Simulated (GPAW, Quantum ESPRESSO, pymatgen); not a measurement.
# V3Si: a ladder of relaxations against experiment, part 2 of 2

A determination of V3Si (Physica Status Solidi, Sectio A: Applied Research 44 499 1977; from the Crystallography Open Database) has the symmetry Pm-3n by its coordinates and, in the standard setting, a = 4.7249 Å; the temperature isn't stated. Of 3 other database entries left by a screen for date, conditions and known doubts (one for each paper, copies merged, outliers from papers on other subjects dropped), 3 agree within 0.3 % on the edges; their volumes differ by -0.2 to +0.8 %. An edge of 4.7243 Å at 300 K is reported in arxiv:2309.11055. The runs start from another database entry of the same phase, one of these (a = 4.7320 Å). The calculations give a static lattice, without the thermal and zero-point expansion that the measured cell holds, so a cell somewhat smaller than measured can be the better one. How near does each level of theory come, and at what cost?

Plane-wave DFT relaxations.

So far, conv a (Å): step 2 (PBE, the base run (Quantum ESPRESSO, GBRV 1.5 ultrasoft)) 4.70; step 3 (PBEsol) 4.65; step 4 (LDA) 4.61; step 5 (vdW-DF-cx) 4.66.

## 6. PBE, fixed cell

Level of this step: DFT, PBE, plane waves, GBRV 1.5 ultrasoft potentials, scalar-relativistic, ferromagnetic start, ions relaxed in the starting cell, no thermal or zero-point expansion (Quantum ESPRESSO).

Holding the starting cell shows how hard the functional pushes on it.

pw.in

```
&control
  calculation = 'relax'
  pseudo_dir = './'
  outdir = './tmp'
  disk_io = 'none'
  tstress = .true.
  tprnfor = .true.
  forc_conv_thr = 3.89e-04
  etot_conv_thr = 1.0e-4
  nstep = 60
/
&system
  ibrav = 0
  nat = 8
  ntyp = 2
  ecutwfc = 40
  ecutrho = 240
  occupations = 'smearing'
  smearing = 'fd'
  degauss = 0.00367
  nspin = 2
  starting_magnetization(1) = 0.40
/
&electrons
  conv_thr = 4.0e-08
  mixing_beta = 0.4
  electron_maxstep = 120
/
&ions
/
ATOMIC_SPECIES
  V 50.941 v_pbe_v1.4.uspp.F.UPF
  Si 28.085 si_pbe_v1.uspp.F.UPF
CELL_PARAMETERS angstrom
  4.73200000 0.00000000 0.00000000
  0.00000000 4.73200000 0.00000000
  0.00000000 0.00000000 4.73200000
ATOMIC_POSITIONS crystal
  V 0.25000000 0.00000000 0.50000000
  V 0.50000000 0.75000000 0.00000000
  V 0.75000000 0.00000000 0.50000000
  V 0.50000000 0.25000000 0.00000000
  V 0.00000000 0.50000000 0.75000000
  V 0.00000000 0.50000000 0.25000000
  Si 0.00000000 0.00000000 0.00000000
  Si 0.50000000 0.50000000 0.50000000
K_POINTS automatic
  7 7 7 0 0 0
```

Command:

```
$ OMP_NUM_THREADS=1 mpirun -n 4 pw.x -nk 4 -in pw.in > pw.x.log
```

What it wrote:

```text
[banner, memory and clock lines left out]
Program PWSCF v.7.5 starts

          URL

     Message from routine setup:
     using ibrav=0 with symmetry is DISCOURAGED, use correct ibrav instead

     G-vector sticks info

     bravais-lattice index     =            0
     lattice parameter (alat)  =       8.9422  a.u.
     unit-cell volume          =     715.0408 (a.u.)^3
     number of atoms/cell      =            8
[...]
V                0.5000000000        0.7500000000        0.0000000000
V                0.7500000000        0.0000000000        0.5000000000
[...]
Si               0.0000000000        0.0000000000        0.0000000000
Si               0.5000000000        0.5000000000        0.5000000000
End final coordinates

     Message from routine punch:
     Nothing written, as per user request (disk_io='none')

     [... timings left out ...]
[key lines of the parts left out:]
!    total energy              =    -889.91709189 Ry
total magnetization       =    -0.01 Bohr mag/cell
the Fermi energy is    15.4805 ev
convergence has been achieved in  18 iterations
```

Wall time 77 s (4 MPI ranks of Arm Neoverse V1, shared host); peak memory 0.62 GiB; 5.1 min of CPU time.

Fixed cell: the pressure is -3.8 GPa, so this level wants a smaller cell.

## 7. rVV10

rVV10 joins a stiff exchange to a nonlocal correlation term; it runs on the PBE potentials.

Changes to pw.in since step 6:

```diff
@@ -1,3 +1,3 @@
 &control
-  calculation = 'relax'
+  calculation = 'vc-relax'
   pseudo_dir = './'
@@ -20,2 +20,3 @@
   degauss = 0.00367
+  input_dft = 'rvv10'
   nspin = 2
@@ -29,2 +30,5 @@
 &ions
+/
+&cell
+  press_conv_thr = 0.15
 /
```

What it wrote:

```text
[banner, memory and clock lines left out]
Program PWSCF v.7.5 starts

          URL

     IMPORTANT: XC functional enforced from input :
     Exchange-correlation= RVV10
                           (   1   4  13   4  26   0   0)
     Any further DFT definition will be discarded
     Please, verify this is what you really want

     Message from routine setup:
[...]
Computing stress (Cartesian axis) and pressure

     negative rho (up, down):  5.160E-03 5.160E-03
          total   stress  (Ry/bohr**3)                   (kbar)     P=       -0.02
[...]
0.00000000  -0.00000015   0.00000000            0.00       -0.02        0.00
   0.00000000   0.00000000  -0.00000015            0.00        0.00       -0.02

     Message from routine punch:
     Nothing written, as per user request (disk_io='none')

     [... timings left out ...]
[key lines of the parts left out:]
!    total energy              =    -890.75193043 Ry
total magnetization       =     0.00 Bohr mag/cell
the Fermi energy is    15.7392 ev
convergence has been achieved in  12 iterations
```

The job ended after 3.1 min (4 MPI ranks; peak memory 0.9 GiB; 12 min of CPU time).

Conventional cell: a = 4.7127 Å (-0.26 %); volume 13.083 Å³ an atom; the starting moments died out.

rVV10: volume error -0.8 %, against -1.6 % for PBE; the edges move by 0.27 % at most.

## 8. rev-vdW-DF2

rev-vdW-DF2 pairs the second vdW-DF kernel with a softer exchange; it runs on the PBE potentials.

Changes to pw.in since step 7:

```diff
@@ -20,3 +20,3 @@
   degauss = 0.00367
-  input_dft = 'rvv10'
+  input_dft = 'vdw-df2-b86r'
   nspin = 2
```

What it wrote:

```text
[banner, memory and clock lines left out]
Program PWSCF v.7.5 starts

          URL

     IMPORTANT: XC functional enforced from input :
     Exchange-correlation= VDW-DF2-B86R
                           (   1   4  26   0   2   0   0)
     Any further DFT definition will be discarded
     Please, verify this is what you really want

     Message from routine setup:
[...]
Message from routine punch:
     Nothing written, as per user request (disk_io='none')

     [... timings left out ...]
Note: The following floating-point exceptions are signalling: IEEE_UNDERFLOW_FLAG
Note: The following floating-point exceptions are signalling: IEEE_UNDERFLOW_FLAG
Note: The following floating-point exceptions are signalling: IEEE_UNDERFLOW_FLAG
Note: The following floating-point exceptions are signalling: IEEE_UNDERFLOW_FLAG
[key lines of the parts left out:]
!    total energy              =    -890.17043768 Ry
total magnetization       =    -0.00 Bohr mag/cell
the Fermi energy is    16.0328 ev
convergence has been achieved in  13 iterations
```

Elapsed: 3.8 min, on 4 MPI ranks; peak memory 0.9 GiB; 15 min of CPU time.

Conventional cell: a = 4.6767 Å (-1.02 %); volume 12.786 Å³ an atom; the starting moments died out.

rev-vdW-DF2: volume error -3.0 %, against -1.6 % for PBE; the edges move by 0.50 % at most.

## 9. PBE (GPAW)

PBE is run once more in GPAW, as an independent check.

An ASE script drives it: GPAW 26.7.0, plane waves to 700 eV, k-mesh 7×7×7, Fermi–Dirac 0.05 eV, symmetry fixed, BFGS on atoms and cell to 0.01 eV/Å.

Command:

```
$ OMP_NUM_THREADS=1 mpirun -n 4 gpaw python run.py > run.log
```

What it wrote:

```text
Step     Time          Energy          fmax
BFGS:    0 --:--:--      -65.579127        0.189321
BFGS:    1 --:--:--      -65.580595        0.173823
BFGS:    2 --:--:--      -65.588364        0.002657
converged: True
cell: [ 4.7125  4.7125  4.7125 90.     90.     90.    ]
pressure (GPa): 0.033
```

Conventional cell: a = 4.7125 Å (-0.26 %); volume 13.082 Å³ an atom; the starting moments died out.

PBE (GPAW): volume error -0.8 %, against -1.6 % for PBE; the edges move by 0.27 % at most; the session doesn't test why, and the cutoff of that run wasn't checked.

## 10. All runs together

| run | Δa (%) | ΔV (%) | wall time |
| --- | --- | --- | --- |
| PBE | -0.53 | -1.6 | 3.3 min |
| PBEsol | -1.61 | -4.8 | 3.1 min |
| LDA | -2.50 | -7.3 | 3.1 min |
| vdW-DF-cx | -1.40 | -4.2 | 3.9 min |
| rVV10 | -0.26 | -0.8 | 3.1 min |
| rev-vdW-DF2 | -1.02 | -3.0 | 3.8 min |
| PBE (GPAW) | -0.26 | -0.8 | – |

Quantum ESPRESSO times are on 4 MPI ranks of Arm Neoverse V1, shared host.

## 11. Results

| Quantity | Value |
| --- | --- |
| measured volume | 13.185 Å³ an atom |
| range over the levels shown, base settings | -7.3 to -0.8 % |
| a, rVV10 | 4.7127 Å (measured 4.7249 Å) |

Among the levels shown here at base settings, second runs of a level in another program or with other potentials apart, nearest the measured volume is rVV10 (-0.8 %) and furthest LDA (-7.3 %). Thermal and zero-point motion add to the measured volume, from a few tenths of a percent in stiff or open networks to a few percent in soft salts, soft metals and crystals of the lightest elements, and a static lattice lacks it, so the fair target lies somewhat below the measured value, by an amount that wasn't calculated. The other entries differ from the reference by up to 0.8 % in volume. The order among levels that lie close together is therefore not settled, and convergence was looked at for the base level at most. Even PBE lies below the measured volume. PBE (GPAW) lands +0.8 points from the PBE run in Quantum ESPRESSO; the session doesn't test why, and the cutoff of that run wasn't checked. Among the Quantum ESPRESSO levels shown, wall times run from 3.1 min (PBEsol) to 3.9 min (vdW-DF-cx); they depend on the number of relaxation steps and on a shared host as well as on the functional. The series held 11 more runs that this account leaves out, of which 1 used unsound settings on purpose. Further levels at base settings are among them, so «nearest», «furthest» and the ranges hold for the levels shown alone.

[Logs are printed without paths, hosts, clocks, repeated set-up lines and the standing remarks that a program may print on its own settings, such as how far it seeks lower states.]

[Hosts, paths, dates, database ids (printed as entryN), source tags and the programs' standing remarks are cut or masked in the printed files.]

[Quantum ESPRESSO's closing line is left out.]
